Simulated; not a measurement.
# Magnetic state of EuCd2P2 from several starts

A self-consistent run ends on one state, which hangs on the start. Several orders of EuCd2P2 are therefore started and their energies compared.

Method: LDA with U = 6 eV on Eu f; plane-wave spin-polarised DFT, collinear, default PAW files, self-consistent single point.

## Step 1: Starting point

It takes space group P-3m1 (No. 164, trigonal). Conventional cell: a = 4.340 Å, b = 4.340 Å, c = 7.133 Å, α = 90.00°, β = 90.00°, γ = 120.00°. Eu has 6 P at 3.06 Å nearest. Nearest to Cd lie 4 P at 2.64 to 2.79 Å. Nearest to P lie 4 Cd at 2.64 to 2.79 Å and 3 Eu at 3.06 Å. Farther neighbours are not listed.

## Step 2: Start 1: ferro +

The density is converged from the given moments; the state reached depends on that start.

All moments start parallel, the simplest order.

File input.yaml:

```yaml
crystal:
  lattice:
    - [4.3397285508, 0.0, 0.0]
    - [-2.1698642754, 3.7583151705, 0.0]
    - [0.0, 0.0, 7.13261692]
  atoms:
    - { symbol: Eu, position: [0.0, 0.0, 0.0], spin: 7.0 }
    - { symbol: Cd, position: [0.66666667, 0.33333333, 0.36159118] }
    - { symbol: Cd, position: [0.33333333, 0.66666667, 0.63840882] }
    - { symbol: P, position: [0.66666667, 0.33333333, 0.75297234] }
    - { symbol: P, position: [0.33333333, 0.66666667, 0.24702766] }
magnetization:
  spin_polarized: true
kpoints:
  mp_grid: { grid: [12, 12, 6] }
hamiltonian:
  xc: lda
  hubbard: { sites: [{ species: Eu, l: f, u_eff: 6.0 }] }
scf:
  occupations: { method: fermi_dirac, width: 0.1 }
  lower_state_search: "off"
checkpoint:
  write: ground.run
  compress: false
  write_wavefunctions: false
  write_every: 100000
```

The run is started by

```
$ dft run input.yaml --threads 4 --pin off --max-ram 8192MiB --backend cpu --events-out ev --progress --plain --runs-dir out
```

Numbers of over 12 decimals in the logs are rounded to 6 here.

The log of the run:

```text
Eu: projections on atomic orbitals take those of the free atom [Kr 4d10] 4f7 5s2 5p6 5d0 6s2, of charge +0.00 (hamiltonian.pseudopotentials.projection_atoms); the dataset's partial waves leave at most 1.0e-3 of an orbital's norm unspanned inside its sphere
Cd: projections on atomic orbitals take those of the free atom [Ar 3d10] 4s2 4p6 4d10 5s2, of charge +0.00 (hamiltonian.pseudopotentials.projection_atoms); the dataset's partial waves leave at most 1.3e-5 of an orbital's norm unspanned inside its sphere
P: projections on atomic orbitals take those of the free atom [Ne] 3s2 3p3, of charge +0.00 (hamiltonian.pseudopotentials.projection_atoms); the dataset's partial waves leave at most 1.0e-7 of an orbital's norm unspanned inside its sphere
Engine: dft, aarch64-unknown-linux-gnu
Pseudopotentials: kind: paw
Pseudopotential: Eu, paw, valence charge 17, recommended cutoff 420 eV (normal), Eu.paw
Pseudopotential: Cd, paw, valence charge 20, recommended cutoff 420 eV (normal), Cd.paw
Pseudopotential: P, paw, valence charge 5, recommended cutoff 420 eV (normal), P.paw
Functional definition: SPW92
  exchange = slater_x
  correlation = pw_c
Crystal: 5 atoms, lattice volume = 116.333 Å³
Basis set: ecut = 420 eV, 2273 PW (Γ)
Bands: 45, of which v1, the nominal top of the filled ones, is band 34 counted from 1 (33 counted from 0)
Symmetry: 12 space group operations
Space group: P-3m1 (ITA 164), of the structure as read, at distance tolerance 4.9e-5 Å
Magnetic group: BNS 164.85 (UNI 1315), of the structure as read, at distance tolerance 4.9e-5 Å
k-points: 100 of 864
Non-local potential: Eu, projectors of the file, l = 0: 3, l = 1: 2, l = 2: 2, l = 3: 3
Non-local potential: Cd, projectors of the file, l = 0: 3, l = 1: 2, l = 2: 2, l = 3: 1
Non-local potential: P, projectors of the file, l = 0: 2, l = 1: 2, l = 2: 2
PAW form: soft (Blöchl's): semilocal exchange-correlation on the pseudo side does not see the compensation charge
PAW frozen core: Eu, regenerated for the run's functional, and the local potential with it (the file was generated under x = pbe(κ = 0.804, μ = 0.219515), c = pbe(β = 0.066725))
PAW frozen core: Cd, regenerated for the run's functional, and the local potential with it (the file was generated under x = pbe(κ = 0.804, μ = 0.219515), c = pbe(β = 0.066725))
PAW frozen core: P, regenerated for the run's functional, and the local potential with it (the file was generated under x = pbe(κ = 0.804, μ = 0.219515), c = pbe(β = 0.066725))
PAW one-centre angular grid: Eu, 590 points (default); XC on 64 Gauss nodes
PAW one-centre angular grid: Cd, 590 points (default); XC on 64 Gauss nodes
PAW one-centre angular grid: P, 110 points (default); XC on 64 Gauss nodes
Initial density: superposition of atomic densities (chi_scale 0.1, normalization cell)
Starting moments: Σ|m| = 7 μB on 1 of 5 sites
Initial wavefunctions: pseudopotential atomic-orbital guess
Functional: x = slater, c = lda
SCF iter   1: F=—  HF=-26256.588376 eV  |F-HF|=—  |Δ(HF+E_count)|=         —  Δρ=1.93e-1 (↑1.93e-1 ↓1.45e-1)  dr2=1.04e1  dr2_m=2.98e1  M=7.001 μB ∫|m|=7.491 μB  β_m=1.00  ethr=3.10e-3  ⟨swp⟩=6.7  Hψ=33346  notcnv=0
preconditioner: auto → Resta (q_TF=auto, 2.489 Å⁻¹)  ε∞=6.0  [insulator: Δε(μ)=0.681 eV  Ē_g=10.763 eV  σ=0.100 eV  W_gap=0.94  n_scr=34 (ndim 8)  ℏωp=24.1 eV  f_vac=0.010  D(μ)=0.02/eV (n_scr^D=0)  ε∞_Penn≈6.0]
spin=Collinear: Resta preconditioning applied to the charge; magnetization (m = ρ↑ − ρ↓) channel mixes plain (no charge-response kernel on spin).
SCF iter   2: F=—  HF=-26248.737020 eV  |F-HF|=—  |Δ(HF+E_count)|=    7.85e0  Δρ=3.47e-2 (↑3.47e-2 ↓1.75e-2)  dr2=3.26e0  dr2_m=4.97e-1  M=7.000 μB ∫|m|=7.282 μB  β_m=1.00  ethr=3.10e-3  ⟨swp⟩=3.1  Hψ=20875  notcnv=0  defer=775
SCF iter   3: F=—  HF=-26250.946223 eV  |F-HF|=—  |Δ(HF+E_count)|=    2.21e0  Δρ=7.42e-3 (↑7.42e-3 ↓6.13e-3)  dr2=2.37e-1  dr2_m=4.57e-3  M=7.000 μB ∫|m|=7.189 μB  β_m=1.00  ethr=3.10e-3  ⟨swp⟩=3.8  Hψ=18407  notcnv=0  defer=705
SCF iter   4: F=—  HF=-26253.599398 eV  |F-HF|=—  |Δ(HF+E_count)|=    2.65e0  Δρ=3.99e-3 (↑3.40e-3 ↓3.99e-3)  dr2=5.69e-2  dr2_m=2.01e-3  M=6.999 μB ∫|m|=7.174 μB  β_m=1.00  ethr=3.53e-4  ⟨swp⟩=3.0  Hψ=17899  notcnv=0  defer=687
SCF iter   5: F=—  HF=-26255.159149 eV  |F-HF|=—  |Δ(HF+E_count)|=    1.56e0  Δρ=3.04e-3 (↑3.04e-3 ↓1.82e-3)  dr2=6.56e-3  dr2_m=5.33e-3  M=6.999 μB ∫|m|=7.153 μB  β_m=0.30  ethr=8.50e-5  ⟨swp⟩=2.5  Hψ=15427  notcnv=0  defer=687
Mixer restart at iter 5: flushing history
spin-set hold released at iteration 5 (site moments contracting): the magnetisation degrees of freedom join the quasi-Newton model from the next iteration; the mixer history was flushed
SCF iter   6: F=—  HF=-26255.717016 eV  |F-HF|=—  |Δ(HF+E_count)|=   5.58e-1  Δρ=2.12e-3 (↑1.68e-3 ↓2.12e-3)  dr2=2.96e-3  dr2_m=3.44e-3  M=6.999 μB ∫|m|=7.152 μB  β_m=0.65  ethr=9.79e-6  ⟨swp⟩=2.5  Hψ=14953  notcnv=0  defer=686
SCF iter   7: F=—  HF=-26256.202634 eV  |F-HF|=—  |Δ(HF+E_count)|=   4.86e-1  Δρ=4.68e-3 (↑4.68e-3 ↓5.08e-4)  dr2=1.70e-2  dr2_m=7.02e-3  M=6.999 μB ∫|m|=7.135 μB  β_m=0.51  ethr=4.41e-6  ⟨swp⟩=3.4  Hψ=21302  notcnv=0  defer=686
SCF iter   8: F=—  HF=-26256.194249 eV  |F-HF|=—  |Δ(HF+E_count)|=   8.38e-3  Δρ=1.11e-3 (↑1.11e-3 ↓6.91e-4)  dr2=3.12e-4  dr2_m=8.37e-4  M=6.999 μB ∫|m|=7.143 μB  β_m=0.76  ethr=4.41e-6  ⟨swp⟩=2.1  Hψ=15738  notcnv=0  defer=686
SCF iter   9: F=—  HF=-26256.194774 eV  |F-HF|=—  |Δ(HF+E_count)|=   5.25e-4  Δρ=3.11e-4 (↑3.11e-4 ↓1.69e-4)  dr2=6.15e-5  dr2_m=5.53e-5  M=6.999 μB ∫|m|=7.144 μB  β_m=0.88  ethr=4.66e-7  ⟨swp⟩=2.0  Hψ=13008  notcnv=0  defer=686
SCF iter  10: F=—  HF=-26256.194790 eV  |F-HF|=—  |Δ(HF+E_count)|=   1.58e-5  Δρ=3.38e-5 (↑3.38e-5 ↓3.06e-5)  dr2=7.51e-6  dr2_m=5.50e-8  M=6.999 μB ∫|m|=7.145 μB  β_m=0.94  ethr=9.17e-8  ⟨swp⟩=2.3  Hψ=12540  notcnv=0  defer=686
SCF iter  11: F=—  HF=-26256.194791 eV  |F-HF|=—  |Δ(HF+E_count)|=   7.68e-7  Δρ=1.79e-5 (↑1.78e-5 ↓1.79e-5)  dr2=2.15e-6  dr2_m=3.07e-9  M=6.999 μB ∫|m|=7.145 μB  β_m=0.97  ethr=1.12e-8  ⟨swp⟩=2.1  Hψ=12865  notcnv=0  defer=686
SCF iter  12: F=—  HF=-26256.194791 eV  |F-HF|=—  |Δ(HF+E_count)|=   1.56e-9  Δρ=5.55e-6 (↑5.55e-6 ↓4.36e-6)  dr2=6.40e-8  dr2_m=3.23e-9  M=6.999 μB ∫|m|=7.145 μB  β_m=0.86  ethr=1.49e-10  ⟨swp⟩=12.2  Hψ=50979  notcnv=0
SCF iter  13: F=-26256.194791 eV  HF=-26256.194791 eV  |F-HF|=2.16e-9  |Δ(HF+E_count)|=   1.60e-9  Δρ=1.38e-6 (↑1.09e-6 ↓1.38e-6)  dr2=6.92e-9  dr2_m=1.78e-10  M=6.999 μB ∫|m|=7.145 μB  ethr=9.55e-11  ⟨swp⟩=2.5  Hψ=18756  notcnv=0
SCF 1 converged in 13 iterations: F = -26256.194791 eV  dr2 = 6.92e-9
  greatest PAW one-centre occupation: 1.000 electrons in one spin orbital (limit 2), on the Cd atom at site 2 (counted from 0), in its partial waves of l = 0
SCF converged after 13 iterations
Magnetization: 6.9991 μB (36.9996 up, 30.0004 down)
Absolute magnetization: 7.1463 μB (∫|ρ↑−ρ↓|, with the PAW one-centre terms)
Spin contamination: 0.0121 ħ² per cell (⟨S²⟩ above its minimum at these occupations)
Per-site moments (μB) at R_I (Å): [(6.872845, 1.263505), (-0.00314488, 1.087113), (-0.00314488, 1.087113), (-0.024196, 1.087113), (-0.024196, 1.087113)]
Free energy (F): -26256.194791 eV
Harris-Foulkes:  -26256.194791 eV  (|F-HF|=2.16e-9)
Internal energy: -26256.193153 eV  (E = F + TS)
E sigma→0 (E₀):  -26256.193972 eV
Entropy (-TS):   -0.001638 eV (-0.328 meV/atom)
Fermi energy:    10.782595 eV
--- Per-component energies (eV) ---
  E_band       = -914.094550
  E_kinetic    = 1500.158867
  E_local      = -9495.166777  (includes V_loc(G=0)·N_el)
  E_nonlocal   = 636.683866
  E_hartree    = 4280.210598
  E_xc         = -648.808838
  E_vxc        = -766.719360  (∫ρ·V_xc dr)
  E_hubbard    = 0.136392  (on-site DFT+U / exact-exchange correction)
  E_vhub       = -20.675824  (the Hubbard potential's part of the band-sum identity)
  E_paw        = -15165.625584  (= ΣΔE_a)
  E_vpaw       = -1328.796734  (= ΣTr[D̂ρ^β])
  E_aug_tail   = 0.000027  (compensation charges beyond the density's cutoff)
  E_ewald      = -7366.684432
  E_core_change = 2.902729  (= ΣΔE_core)
  E_smearing   = -0.001638  (= −TS)
  E_closure    = 0.000000  (closes the sum)
  Σ components = -26256.194791   (vs F -26256.194791, Δ=0.00e0)
Occupation matrices written to <dir>
```

Wall time 23 s (4 threads of Arm Neoverse V2, shared host); peak memory 1.1 GiB; 85 s of CPU time.

The column dr2 measures how far the density is from self-consistency, as an energy; F and HF (Harris–Foulkes) agree once it is small.

Site moment by atom:

| atom | site moment (μB) |
| --- | --- |
| Eu1 | 6.87 |
| Cd2 | 0.00 |
| Cd3 | 0.00 |
| P4 | -0.02 |
| P5 | -0.02 |

The run ends ferromagnetic, with moments up to 6.87 μB.

## Step 3: Run 2 (antiferro q=(0,1/2,0) +−)

Wavevectors q are in fractions of the reciprocal vectors of the first cell as typed.

Now an order with opposed moments, at the same cutoff and smearing.

The cell is doubled to 10 atoms to hold this order.

input.yaml, the sections that differ from step 2:

```yaml
crystal:
  lattice:
    - [4.3397285508, 0.0, 0.0]
    - [-4.3397285508, 7.516630341, 0.0]
    - [0.0, 0.0, 7.13261692]
  atoms:
    - { symbol: Eu, position: [0.0, 0.0, 0.0], spin: 7.0 }
    - { symbol: Eu, position: [0.0, 0.5, 0.0], spin: -7.0 }
    - { symbol: Cd, position: [0.66666667, 0.166666665, 0.36159118] }
    - { symbol: Cd, position: [0.66666667, 0.666666665, 0.36159118] }
    - { symbol: Cd, position: [0.33333333, 0.333333335, 0.63840882] }
    - { symbol: Cd, position: [0.33333333, 0.833333335, 0.63840882] }
    - { symbol: P, position: [0.66666667, 0.166666665, 0.75297234] }
    - { symbol: P, position: [0.66666667, 0.666666665, 0.75297234] }
    - { symbol: P, position: [0.33333333, 0.333333335, 0.24702766] }
    - { symbol: P, position: [0.33333333, 0.833333335, 0.24702766] }
kpoints:
  mp_grid: { grid: [12, 6, 6] }
# magnetization, hamiltonian, scf, checkpoint: as in step 2
```

The log of the run:

```text
[...]
Crystal: 10 atoms, lattice volume = 232.667 Å³
Basis set: ecut = 420 eV, 4561 PW (Γ)
Bands: 89, of which v1, the nominal top of the filled ones, is band 67 counted from 1 (66 counted from 0)
Symmetry: 4 space group operations
[...]
k-points: 134 of 432
[...]
Starting moments: Σ|m| = 14 μB on 2 of 10 sites
Starting magnetic order: antiferromagnet; a translation exchanges its spin sublattices: spin-degenerate at every k-point
[...]
SCF iter   1: F=—  HF=-52513.293726 eV  |F-HF|=—  |Δ(HF+E_count)|=         —  Δρ=1.70e-1 (↑1.70e-1 ↓1.70e-1)  dr2=2.09e1  dr2_m=5.96e1  M=0.000 μB ∫|m|=14.771 μB  β_m=1.00  ethr=3.10e-3  ⟨swp⟩=6.4  Hψ=46334  notcnv=0  defer=10
[...]
SCF iter  13: F=-52512.383998 eV  HF=-52512.383998 eV  |F-HF|=3.11e-9  |Δ(HF+E_count)|=   2.20e-8  Δρ=1.31e-6 (↑1.31e-6 ↓1.31e-6)  dr2=1.55e-8  dr2_m=2.96e-10  M=0.000 μB ∫|m|=14.214 μB  ethr=7.46e-11  ⟨swp⟩=3.0  Hψ=30418  notcnv=0
SCF 1 converged in 13 iterations: F = -52512.383998 eV  dr2 = 1.55e-8
[...]
SCF converged after 13 iterations
Magnetization: 0.0000 μB (67.0000 up, 67.0000 down)
Absolute magnetization: 14.2177 μB (∫|ρ↑−ρ↓|, with the PAW one-centre terms)
[...]
Per-site moments (μB) at R_I (Å): [(6.872506, 1.263505), (-6.872506, 1.263505), (0.00201069, 1.087113), (-0.00201069, 1.087113), (-0.00201069, 1.087113), (0.00201069, 1.087113), (-0.00415123, 1.087113), (0.00415123, 1.087113), (0.00415123, 1.087113), (-0.00415123, 1.087113)]
Free energy (F): -52512.383998 eV
[...]
Internal energy: -52512.381368 eV  (E = F + TS)
E sigma→0 (E₀):  -52512.382683 eV
Entropy (-TS):   -0.002630 eV (-0.263 meV/atom)
Fermi energy:    10.755726 eV
[...]
Occupation matrices written to <dir>
```

It took 55 s on 4 threads; peak memory 3.8 GiB; 3.7 min of CPU time.

Site moment by atom:

| atom | site moment (μB) |
| --- | --- |
| Eu1 | 6.87 |
| Eu2 | -6.87 |
| Cd3 | 0.00 |
| Cd4 | 0.00 |
| Cd5 | 0.00 |
| Cd6 | 0.00 |
| P7 | 0.00 |
| P8 | 0.00 |
| P9 | 0.00 |
| P10 | 0.00 |

The run ends antiferromagnetic, with moments up to 6.87 μB, 0.558 meV an atom above the first run in free energy.

## Step 4: The states side by side

Lowest of the starts tried; no proof of the ground state. Ranking, by row:

| typed order | final state | order kept | energy over the lowest (meV an atom) | energy (meV a magnetic atom) | largest moment (μB) | net moment (μB a cell) | atoms |
| --- | --- | --- | --- | --- | --- | --- | --- |
| ferro + | ferromagnetic | yes | 0 | 0 | 6.873 | 6.999 | 5 |
| antiferro q=(0,1/2,0) +- | antiferromagnetic | yes | 0.558 | 2.792 | 6.873 | 0 | 10 |

## Step 5: Summary of results

```json
{
  "lowest state found": "ferromagnetic (typed ferro +)",
  "largest site moment in that state": "6.87 μB",
  "net moment a cell in that state": "7 μB",
  "next state": "antiferromagnetic, 2.79 meV a magnetic atom higher"
}
```

Of the runs that finished, the ferromagnetic state from the start «ferro +» lies lowest, with moments up to 6.87 μB, 2.8 meV a magnetic atom below the next, an antiferromagnetic state. The moments on Eu change by no more than 1 % between the orders, so they keep their size.

Caveats: Only 2 distinct end states were reached, which is no proof of the ground state: further patterns and wavevectors are not in the ranking. The cell is a computed entry of a database, at its computed volume; whether it is the phase that this substance takes at low temperature was not checked, so the results belong to this structure alone. The program's own search for lower states was off in the run that this rests on. The 4f shell is half filled, so it carries no orbital moment to first order.

[Logs and program files are shortened in this print: banners, set-up blocks, solver, clock and traceback lines can be left out without a mark of their own.]

[Logs are printed without paths, hosts, clocks, repeated set-up lines and the standing remarks that a program may print on its own settings, such as how far it seeks lower states.]

[Hosts, paths, dates, database ids (printed as entryN), source tags and the programs' standing remarks are cut or masked in the printed files.]

[Where a cell is said to come from a database of computed structures, the database is the Materials Project.]
